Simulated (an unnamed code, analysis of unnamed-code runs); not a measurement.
# Cr2TeO6 (hole on O): energy with the carrier kept on the first site against fraction of the hop, fitted and tested on a withheld row

System: Cr2TeO6 (hole on O), 16 Cr, 8 Te and 48 O in the cell. Cell as run: a = 11.139, b = 11.139, c = 9.120 Å, angles 65.8, 65.8, 48.3°, 72 atoms. From the study “Cr2TeO6 (P4_2/mnm): a line between two O sites for an added hole”.

Method: energies of the points on the straight line between the two relaxed structures, PBEsol+U (Cr d 4.0 eV, O p 7.0 eV); PAW set soft_1 (analysis of the unnamed code runs 0.2.0). Settings shared by all rows: cutoff 420 eV, 1×1×1 k-mesh, smearing width 0.01 eV. The cell carries charge +1 in a uniform background. A straight line need not be the lowest path, so the true barrier at this U can be lower, or higher if the ends can still break their symmetry. The magnetic order was assumed and need not be the ground state. The total moment is locked, so a carrier of the other spin direction was not tried. Limits: sampling at the zone centre alone can move energies of charged and open-shell states by tenths of an eV or more in cells of this size; gap and trapping depend on the U chosen (Cr d 4.0 eV, O p 7.0 eV); spin–orbit coupling, which can matter with heavy atoms, is left out.

Atoms on the straight line between the two relaxed structures; the second site's minimum lies at 0.000 eV.

Results; the value marked ? is withheld:

```tsv
fraction of the hop	energy with the carrier kept on the first site (eV)
0	0.0000
0.125	0.0284
0.25	0.1123
0.375	?
0.5	0.4389
0.625	0.6783
```

**Question.** Choose a law, fit it, and give the withheld energy with the carrier kept on the first site (fraction of the hop = 0.375).

**Law.** A carrier kept on its first site sees a nearly harmonic surface as the atoms move towards the structure of the second site, so its energy rises as λ x² from the minimum, with a cubic term for anharmonicity. In symbols, E = c2 x² + c3 x³, with energy with the carrier kept on the first site in eV.

**Fit.** Least squares on 4 rows gives c2 = 1.83436 and c3 = -0.156818.

```tsv
fraction of the hop	computed	fit	computed − fit
0.125	0.0284	0.02836	0.00004
0.25	0.1123	0.11220	0.00010
0.5	0.4389	0.43899	-0.00009
0.625	0.6783	0.67826	0.00004
```

Carried on to x = 1 the fit gives c2 + c3 = 1.68 eV, an estimate of the reorganisation energy beyond the rows computed; at x = 1/2 it gives 0.439 eV.

**Prediction.** At fraction of the hop = 0.375 the law predicts 0.24969 eV. The computed value is 0.2497 eV, within one unit of its last digit of the prediction. The row lies between fitted rows, so this is an interpolation. The miss is of the size of the rounding of the printed values.

Measured cost of this study's runs, whether or not they are used above (unnamed code, PBEsol+U, spin-polarised, Cr2TeO6, 72 atoms, k-mesh 1×1×1, cutoff 420 eV), all on 8 threads of Arm Neoverse V2, shared host:

| run | charge | runs | wall time |
| --- | --- | --- | --- |
| relaxation of atoms | 0 | 1 | 32 s |
| relaxation of atoms | +1 | 2 | 58 s each |
| SCF, from a saved state | +1 | 10 | 12 to 13 s each |
| SCF | +1 | 1 | 24 s |

Each time is that of one step. Some steps read the files of earlier runs, which need not all be listed here.

[Logs are printed without paths, hosts, clocks, repeated set-up lines and the standing remarks that a program may print on its own settings, such as how far it seeks lower states.]

[Hosts, paths, dates, database ids (printed as entryN), source tags and the programs' standing remarks are cut or masked in the printed files.]
